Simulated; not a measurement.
## NbSeS (P-3m1): ballistic conductance

Aim: how many channels does NbSeS (P-3m1) offer at the Fermi level along one axis?

Main program and level: unnamed code; plane-wave DFT, PBEsol, PAW files; ballistic transport by layer matching (Landauer), zero bias.

## 1. The starting structure

It takes space group P-3m1 (No. 164, trigonal). Conventional cell: a = 3.436 Å, b = 3.436 Å, c = 12.949 Å, α = 90.00°, β = 90.00°, γ = 120.00°. Nearest to Nb lie 3 S at 2.49 Å and 3 Se at 2.63 Å. Nearest to Se lie 3 Nb at 2.63 Å. Nearest to S lie 3 Nb at 2.49 Å. Farther neighbours and most contacts between anions are not listed.

Coordinates:

```cif
data_structure
_symmetry_space_group_name_H-M 'P-3m1'
_symmetry_Int_Tables_number 164
_cell_length_a 3.4362
_cell_length_b 3.4362
_cell_length_c 12.9486
_cell_angle_alpha 90.000
_cell_angle_beta 90.000
_cell_angle_gamma 120.000
_cell_volume 132.40
loop_
_atom_site_label
_atom_site_type_symbol
_atom_site_symmetry_multiplicity
_atom_site_Wyckoff_symbol
_atom_site_fract_x
_atom_site_fract_y
_atom_site_fract_z
_atom_site_occupancy
Nb1 Nb 2 c 0.00000 0.00000 0.26191 1
Se1 Se 2 d 0.33333 0.66667 0.87092 1
S1 S 2 d 0.66667 0.33333 0.37843 1
```

## 2. Ground state

A single point of the primitive cell comes first: the pressure and the density of states show where the cell and the Fermi level stand.

Input file input.yaml:

```yaml
crystal:
  lattice:
    - [3.4361570108, 0.0, 0.0]
    - [-1.7180785054, 2.9757992628, 0.0]
    - [0.0, 0.0, 12.94862171]
  atoms:
    - { symbol: Nb, position: [0.0, 0.0, 0.26190747] }
    - { symbol: Nb, position: [0.0, 0.0, 0.73809253] }
    - { symbol: Se, position: [0.3333333333, 0.6666666667, 0.87092198] }
    - { symbol: Se, position: [0.6666666667, 0.3333333333, 0.12907802] }
    - { symbol: S, position: [0.6666666667, 0.3333333333, 0.37843155] }
    - { symbol: S, position: [0.3333333333, 0.6666666667, 0.62156845] }
hamiltonian:
  xc: pbesol
scf:
  occupations: { method: methfessel_paxton, width: 0.05 }
kpoints:
  mp_grid: { grid: [14, 14, 4] }
output:
  dos: { projected: false, e_range: [-8, 6], de: 0.05 }
  forces: true
  stress: true
```

Run with:

```bash
> dft run input.yaml --threads 2 --pin off --max-ram 4096MiB --backend cpu --events-out ev --progress --plain --runs-dir out
```

Numbers of over 12 decimals in the logs are rounded to 6 here.

Output:

```text
Engine: dft, x86_64-unknown-linux-gnu
Pseudopotentials: kind: paw
Pseudopotential: Nb, paw, valence charge 13, recommended cutoff 420 eV (normal), Nb.paw
Pseudopotential: Se, paw, valence charge 16, recommended cutoff 420 eV (normal), Se.paw
Pseudopotential: S, paw, valence charge 6, recommended cutoff 420 eV (normal), S.paw
Functional definition: PBEsol
  exchange = pbesol_x
  correlation = pbesol_c
Crystal: 6 atoms, lattice volume = 132.404 Å³
Basis set: ecut = 420 eV, 2575 PW (Γ), exchange–correlation on 48×48×180 points (8 copies of the dense FFT grid, shifted against one another)
Bands: 42, of which v1, the nominal top of the filled ones, is band 35 counted from 1 (34 counted from 0)
Symmetry: 12 space group operations
Space group: P-3m1 (ITA 164), of the structure as read, at distance tolerance 5.1e-5 Å
k-points: 88 of 784
Non-local potential: Nb, projectors of the file, l = 0: 3, l = 1: 2, l = 2: 2, l = 3: 1
Non-local potential: Se, projectors of the file, l = 0: 2, l = 1: 2, l = 2: 3, l = 3: 1
Non-local potential: S, projectors of the file, l = 0: 2, l = 1: 2, l = 2: 2
PAW form: soft (Blöchl's): semilocal exchange-correlation on the pseudo side does not see the compensation charge
PAW frozen core: Nb, regenerated for the run's functional, and the local potential with it (the file was generated under x = pbe(κ = 0.804, μ = 0.219515), c = pbe(β = 0.066725))
PAW frozen core: Se, regenerated for the run's functional, and the local potential with it (the file was generated under x = pbe(κ = 0.804, μ = 0.219515), c = pbe(β = 0.066725))
PAW frozen core: S, regenerated for the run's functional, and the local potential with it (the file was generated under x = pbe(κ = 0.804, μ = 0.219515), c = pbe(β = 0.066725))
PAW one-centre angular grid: Nb, 590 points (default); XC on 64 Gauss nodes
PAW one-centre angular grid: Se, 590 points (default); XC on 64 Gauss nodes
PAW one-centre angular grid: S, 110 points (default); XC on 64 Gauss nodes
Initial density: superposition of atomic densities (neutral atoms: chi_scale 0, normalization atom), corrected by the library's trained network
Initial wavefunctions: pseudopotential atomic-orbital guess
Functional: x = pbesol(κ = 0.804, μ = 0.123457), c = pbesol(β = 0.046)
SCF iter   1: F=—  HF=-21615.050606 eV  |F-HF|=—  |Δ(HF+E_count)|=         —  Δρ=7.97e-3  dr2=7.01e-1  ethr=1.77e-3  ⟨swp⟩=6.0  Hψ=14629  notcnv=0  defer=11
preconditioner: auto → LDOS  [metal: Δε(μ)=0.010 eV  Ē_g=7.436 eV  σ=0.050 eV  W_gap=0.17  n_scr=40 (ndim 8)  ℏωp=18.8 eV  f_vac=0.053  D(μ)=5.47/eV (n_scr^D=52)  β→1.0]
SCF iter   2: F=—  HF=-21615.016037 eV  |F-HF|=—  |Δ(HF+E_count)|=   3.46e-2  S|Δr|=    0.00e0  Δρ=4.53e-3  dr2=9.69e-2  ethr=1.00e-3  ⟨swp⟩=2.0  Hψ=5121  notcnv=0  defer=154
SCF iter   3: F=—  HF=-21615.003566 eV  |F-HF|=—  |Δ(HF+E_count)|=   1.25e-2  S|Δr|=    0.00e0  Δρ=1.79e-3  dr2=2.20e-2  ethr=1.38e-4  ⟨swp⟩=2.2  Hψ=5316  notcnv=0  defer=154
SCF iter   4: F=—  HF=-21615.000999 eV  |F-HF|=—  |Δ(HF+E_count)|=   2.57e-3  S|Δr|=    0.00e0  Δρ=5.10e-4  dr2=1.68e-3  ethr=3.14e-5  ⟨swp⟩=2.1  Hψ=4631  notcnv=0  defer=154
SCF iter   5: F=—  HF=-21615.000878 eV  |F-HF|=—  |Δ(HF+E_count)|=   1.21e-4  S|Δr|=    0.00e0  Δρ=1.52e-4  dr2=6.58e-5  ethr=2.40e-6  ⟨swp⟩=1.9  Hψ=3962  notcnv=0  defer=154
SCF iter   6: F=—  HF=-21615.000891 eV  |F-HF|=—  |Δ(HF+E_count)|=   1.27e-5  S|Δr|=    0.00e0  Δρ=4.63e-5  dr2=4.07e-6  ethr=9.40e-8  ⟨swp⟩=2.0  Hψ=4948  notcnv=0  defer=154
SCF iter   7: F=—  HF=-21615.000890 eV  |F-HF|=—  |Δ(HF+E_count)|=   3.65e-7  S|Δr|=    0.00e0  Δρ=1.22e-5  dr2=2.14e-7  ethr=5.81e-9  ⟨swp⟩=2.0  Hψ=4767  notcnv=0  defer=154
SCF iter   8: F=-21615.000890 eV  HF=-21615.000890 eV  |F-HF|=7.73e-9  |Δ(HF+E_count)|=   3.23e-8  S|Δr|=    0.00e0  Δρ=3.66e-6  dr2=1.98e-8  ethr=1.43e-10  ⟨swp⟩=9.4  Hψ=14186  notcnv=0
SCF 1 converged in 8 iterations: F = -21615.000890 eV  dr2 = 1.98e-8
  greatest PAW one-centre occupation: 1.000 electrons in one spin orbital (limit 2), on the Se atom at site 3 (counted from 0), in its partial waves of l = 2
SCF converged after 8 iterations
Stability not checked: this state was not tested for a lower state beside it, because cold or Methfessel-Paxton smearing, or corrected tetrahedra, fill the levels in a way that the test cannot read (fill_not_monotonic; see scf.lower_state_search)
Free energy (F): -21615.000890 eV
Harris-Foulkes:  -21615.000890 eV  (|F-HF|=7.73e-9)
Internal energy: -21615.001045 eV  (E = F + TS)
E sigma→0 (E₀):  -21615.000929 eV
Entropy (-TS):   0.000154 eV (0.026 meV/atom)
Fermi energy:    8.961224 eV
--- Per-component energies (eV) ---
  E_band       = -1071.279277
  E_kinetic    = 1233.658791
  E_local      = -9375.931374  (includes V_loc(G=0)·N_el)
  E_nonlocal   = -887.205977
  E_hartree    = 4271.141231
  E_xc         = -746.089636
  E_vxc        = -793.559314  (∫ρ·V_xc dr)
  E_paw        = -10938.582775  (= ΣΔE_a)
  E_vpaw       = 209.481476  (= ΣTr[D̂ρ^β])
  E_aug_tail   = -0.001164  (compensation charges beyond the density's cutoff)
  E_ewald      = -5174.508357
  E_core_change = 2.518217  (= ΣΔE_core)
  E_smearing   = 0.000154  (= −TS)
  E_closure    = -0.000000  (closes the sum)
  Σ components = -21615.000890   (vs F -21615.000890, Δ=0.00e0)
--- Forces (eV/Å), atoms counted from 1 ---
  atom   1  Nb     0.00000000     0.00000000     0.14565810
  atom   2  Nb    -0.00000000    -0.00000000    -0.14565810
  atom   3  Se    -0.00000000    -0.00000000    -0.30181915
  atom   4  Se     0.00000000     0.00000000     0.30181915
  atom   5  S     -0.00000000     0.00000000    -0.40652274
  atom   6  S      0.00000000    -0.00000000     0.40652274
  max |Σ_I F_I| component: 1.16e-17 eV/Å
--- Stress (GPa, compression-positive) ---
       -5.471443       0.000000      -0.000000
        0.000000      -5.471443       0.000000
       -0.000000       0.000000      -3.701997
  P = ⅓ Tr σ = -4.8816 GPa (-48.816 kbar)
--- Band table (eV; the first three rows and the last of 88) ---
  k-point 0: bands = [... 31 lower, 8.0095, 8.0095, 8.6452, 9.4616, 10.2988, 11.7549, 11.7549, 11.8912, ... 3 higher]
  k-point 1: bands = [... 31 lower, 8.0093, 8.0093, 8.2836, 9.6828, 10.2599, 11.7674, 11.7674, 11.8609, ... 3 higher]
  k-point 2: bands = [... 31 lower, 7.9926, 8.0091, 8.0091, 9.8648, 10.1983, 11.7917, 11.7917, 11.8233, ... 3 higher]
  k-point 87: bands = [... 31 lower, 6.4706, 7.3514, 7.3726, 9.3861, 9.3904, 10.8971, 10.9066, 12.1937, ... 3 higher]
```

Wall time 17 s (2 threads of Intel Xeon Platinum 8259CL at 2.50GHz (Skylake/Cascade Lake), shared host); peak memory 0.69 GiB; 30 s of CPU time.

The column dr2 measures how far the density is from self-consistency, as an energy; F and HF (Harris–Foulkes) agree once it is small.

Numbers from this step:

```yaml
free_energy: -21615.0009 eV
fermi_energy: 8.961 eV
pressure: -4.882 GPa
```

The density of states has structure finer than the step of the table below, so its rows give means over 0.5 eV, whole bins alone (the curve runs from -8 to 2.6 eV). Peaks (eV: height): -4.55: 9.29, -3.45: 12.8, -2.75: 9.08, -2.60: 11.3, -2.30: 8.34, -1.20: 8.92, -0.10: 10.7.

Cut short of the highest computed levels, where the bands run out. Density of states against energy, zero at the Fermi level; means over each step:

energy (eV), density of states (states/eV a cell) and a bar:
```
     -6.0        0.0 
     -5.5        0.0 
     -5.0        2.3 #########
     -4.5        6.0 #######################
     -4.0        4.3 ################
     -3.5        7.3 ############################
     -3.0        3.8 ##############
     -2.5        8.0 ##############################
     -2.0        2.8 ###########
     -1.5        6.8 #########################
     -1.0        5.4 ####################
     -0.5        1.8 #######
      0.0        5.7 ######################
      0.5        1.4 #####
      1.0        0.3 #
      1.5        0.0 
      2.0        1.9 #######
```

The pressure of -4.9 GPa shows that this functional would shrink the cell, by an amount that the stiffness sets; the lattice is kept as given.

## 3. Current along the normal of (001)

The cell is set up so that its first two vectors span the (001) plane. A perfect crystal passes every channel, so the count of right-moving states at the Fermi level is the result. The mesh across the current, 24×24, is finer than the density's, because channels open and close sharply across the zone. Energies from -0.27 to 0.27 eV in steps of 0.036 eV cover the slope of the Fermi function at 300 K, so the program can form a conductance.

System of this step: NbSeS. The structure is trigonal, space group P-3m1 (No. 164). Conventional cell: a = 3.436 Å, b = 3.436 Å, c = 12.949 Å, α = 90.00°, β = 90.00°, γ = 120.00°. Nearest to Se lie 3 Nb at 2.63 Å. Nb has 3 S at 2.49 Å and 3 Se at 2.63 Å nearest. S has 3 Nb at 2.49 Å nearest. built on the (0 0 1) plane. Farther neighbours and most contacts between anions are not listed.

Input file input.yaml:

```yaml
crystal:
  lattice:
    - [3.4361570108, 0.0, 0.0]
    - [-1.7180785054, 2.9757992628, 0.0]
    - [0.0, 0.0, 12.94862171]
  atoms:
    - { symbol: Se, position: [0.6666666667, 0.3333333333, 0.12907802] }
    - { symbol: Nb, position: [0.0, 0.0, 0.26190747] }
    - { symbol: S, position: [0.6666666667, 0.3333333333, 0.37843155] }
    - { symbol: S, position: [0.3333333333, 0.6666666667, 0.62156845] }
    - { symbol: Nb, position: [0.0, 0.0, 0.73809253] }
    - { symbol: Se, position: [0.3333333333, 0.6666666667, 0.87092198] }
hamiltonian:
  xc: pbesol
scf:
  occupations: { method: methfessel_paxton, width: 0.05 }
kpoints:
  mp_grid: { grid: [13, 13, 3] }
output:
  transmission:
    leads: [[0, 0]]
    kmesh: [24, 24]
    e_range: [-0.27, 0.27]
    de: 0.036
```

Output:

```text
[...]
Crystal: 6 atoms, lattice volume = 132.404 Å³
Basis set: ecut = 420 eV, 2575 PW (Γ)
Bands: 42, of which v1, the nominal top of the filled ones, is band 35 counted from 1 (34 counted from 0)
Symmetry: 12 space group operations
[...]
k-points: 56 of 507
[...]
SCF iter   1: F=—  HF=-21615.049021 eV  |F-HF|=—  |Δ(HF+E_count)|=         —  Δρ=7.96e-3  dr2=7.01e-1  ethr=1.77e-3  ⟨swp⟩=6.0  Hψ=9268  notcnv=0  defer=7
[...]
SCF iter   9: F=-21614.999656 eV  HF=-21614.999656 eV  |F-HF|=1.20e-8  |Δ(HF+E_count)|=   3.26e-8  S|Δr|=    0.00e0  Δρ=8.10e-6  dr2=6.77e-8  ethr=1.43e-10  ⟨swp⟩=8.3  Hψ=7578  notcnv=0
SCF 1 converged in 9 iterations: F = -21614.999656 eV  dr2 = 6.77e-8
[...]
transmission: 126 of 1098 steps passed
transmission: 234 of 1098 steps passed
[...]
transmission: 1098 of 1098 steps passed
SCF converged after 9 iterations
[...]
Free energy (F): -21614.999656 eV
[...]
Internal energy: -21614.997703 eV  (E = F + TS)
E sigma→0 (E₀):  -21614.999168 eV
Entropy (-TS):   -0.001953 eV (-0.326 meV/atom)
Fermi energy:    8.935107 eV
[...]
--- Band table (eV; the first three rows and the last of 56) ---
  k-point 0: bands = [... 31 lower, 8.0100, 8.0100, 8.6457, 9.4621, 10.2994, 11.7558, 11.7558, 11.8921, ... 3 higher]
  k-point 1: bands = [... 31 lower, 8.0097, 8.0097, 8.0921, 9.7738, 10.2346, 11.7773, 11.7773, 11.8456, ... 3 higher]
  k-point 2: bands = [... 31 lower, 7.9191, 7.9516, 8.7171, 9.4376, 10.1010, 11.6749, 11.7540, 11.8478, ... 3 higher]
  k-point 55: bands = [... 31 lower, 6.5597, 7.3272, 7.4078, 9.3671, 9.3726, 10.9088, 10.9309, 12.2043, ... 3 higher]
--- Transmission ---
  basis      : 85 plane waves across, 18 finite elements along
  points     : 61, standing for a mesh of 24 x 24
  filling    : by the input's occupations and mesh, since the crystals that have channels conduct as metals do. If one of these is a semiconductor, that mesh has misplaced its level
  energies   : 16 from -0.270000 to 0.270000 eV about the Fermi level, 0.036000 eV apart; the leads are filled to 0.000000 eV, and channels, transmission and decay are at 0.018000 eV
  crystal 0  : Se2Nb2S2, at the sites [0, 0], period 12.9486 Å: whole cells are its period
    offset         : up to 0.0000 Å between an atom of the period and one for which it stands
    filled         : 13.0 meV under the level at which it is neutral
    channels       : 1.041667e-1 a spin
    conductance    : 7.9508e13 S/m² at 300 K; may be off by some 0.1 % by where its bands' edges are placed, 20.8 % from the k-mesh, 3.1 % from the distance to neutral
    slowest decay  : 0.0391 /Å at (0.3750, 0.1250)
```

The job ended after 3.9 min (2 threads; peak memory 0.6 GiB).

This step gave:

```yaml
free_energy: -21614.9997 eV
energy_at_zero_smearing: -21614.9992 eV
fermi_energy: 8.935 eV
cell_area: 10.23 Å²
ballistic_conductance_of_the_lead: 7.95e13 S/m²
estimated_errors_of_the_lead_s_conductance: 0.1, 20.8, 3.1 % (band edges, k-mesh, distance from neutral)
lead_conductance_per_cell: 0.1049 G₀
```

Per spin. Open channels, zone mean, lead against energy, zero at the Fermi level:

| energy (eV) | open channels, zone mean, lead |
| --- | --- |
| -0.270 | 0.234 |
| -0.234 | 0.151 |
| -0.198 | 0.161 |
| -0.162 | 0.120 |
| -0.126 | 0.115 |
| -0.090 | 0.177 |
| -0.054 | 0.135 |
| -0.018 | 0.141 |
| 0.018 | 0.104 |
| 0.054 | 0.0625 |
| 0.090 | 0.0729 |
| 0.126 | 0.0833 |
| 0.162 | 0.0729 |
| 0.198 | 0.0833 |
| 0.234 | 0.0521 |
| 0.270 | 0.0208 |

Open channels over k1 and k2. At -0.0180 eV from the Fermi level (the log's summary may quote the solved energy on the other side of it).

Ten even steps from '_' (0.00) to '@' (1.00):
```
______@@@@@@____@@@@@@______@@@@____________@@@@
______________________________@@______________@@
@@@@________________________@@@@________________
@@@@__________________________@@@@______________
__@@____________________________@@______________
________________________________________________
________________________________________________
@@@@__________________________________@@@@______
@@@@____________________________________@@@@@@@@
__@@______________________________________@@__@@
________________________________________________
@@______________________________________________
________________________________________________
__@@__@@______________________________________@@
@@@@@@@@@@____________________________________@@
@@______@@@@__________________________________@@
________________________________________________
________________________________________________
________________@@____________________________@@
@@______________@@@@__________________________@@
@@________________@@@@________________________@@
__@@______________@@____________________________
__@@@@____________@@@@______@@@@@@____@@@@@@____
@@____@@@@______@@@@____@@____@@@@______@@@@____
```
Columns: k1 (b1) from -0.5 to 0.458; rows upwards: k2 (b2) from -0.5 to 0.458.

K parallel (0, 0); listed up to 1.392 Å⁻¹. Table of Im kz of the slowest decaying states by energy, zero at the Fermi level:

| energy (eV) | decay 1 (Å⁻¹) | decay 2 (Å⁻¹) | decay 3 (Å⁻¹) | decay 4 (Å⁻¹) |
| --- | --- | --- | --- | --- |
| -0.270 | 0.0239 | 0.749 | 0.897 | 1.21 |
| -0.234 | 0.0395 | 0.752 | 0.897 | 1.21 |
| -0.198 | 0.0498 | 0.756 | 0.896 | 1.21 |
| -0.162 | 0.0575 | 0.758 | 0.896 | 1.20 |
| -0.126 | 0.0638 | 0.761 | 0.895 | 1.20 |
| -0.090 | 0.0688 | 0.764 | 0.894 | 1.20 |
| -0.054 | 0.0730 | 0.766 | 0.892 | 1.20 |
| -0.018 | 0.0763 | 0.769 | 0.891 | 1.19 |
| 0.018 | 0.0790 | 0.771 | 0.889 | 1.19 |
| 0.054 | 0.0810 | 0.773 | 0.887 | 1.19 |
| 0.090 | 0.0824 | 0.775 | 0.885 | 1.18 |
| 0.126 | 0.0832 | 0.777 | 0.883 | 1.18 |
| 0.162 | 0.0834 | 0.779 | 0.880 | 1.17 |
| 0.198 | 0.0829 | 0.780 | 0.878 | 1.17 |
| 0.234 | 0.0817 | 0.782 | 0.875 | 1.17 |
| 0.270 | 0.0798 | 0.784 | 0.872 | 1.16 |

The program's largest error estimate for it is 21 %, from the k-mesh.

By hand: G/A = G0 N/A = 7.748×10⁻⁵ S × 0.1049 / 10.23×10⁻²⁰ m² = 0.0795×10¹⁵ S/m², with N the thermal mean of the channels per spin.

[end of part 1 of 2]

[Logs are printed without paths, hosts, clocks, repeated set-up lines and the standing remarks that a program may print on its own settings, such as how far it seeks lower states.]

[Hosts, paths, dates, database ids (printed as entryN), source tags and the programs' standing remarks are cut or masked in the printed files.]
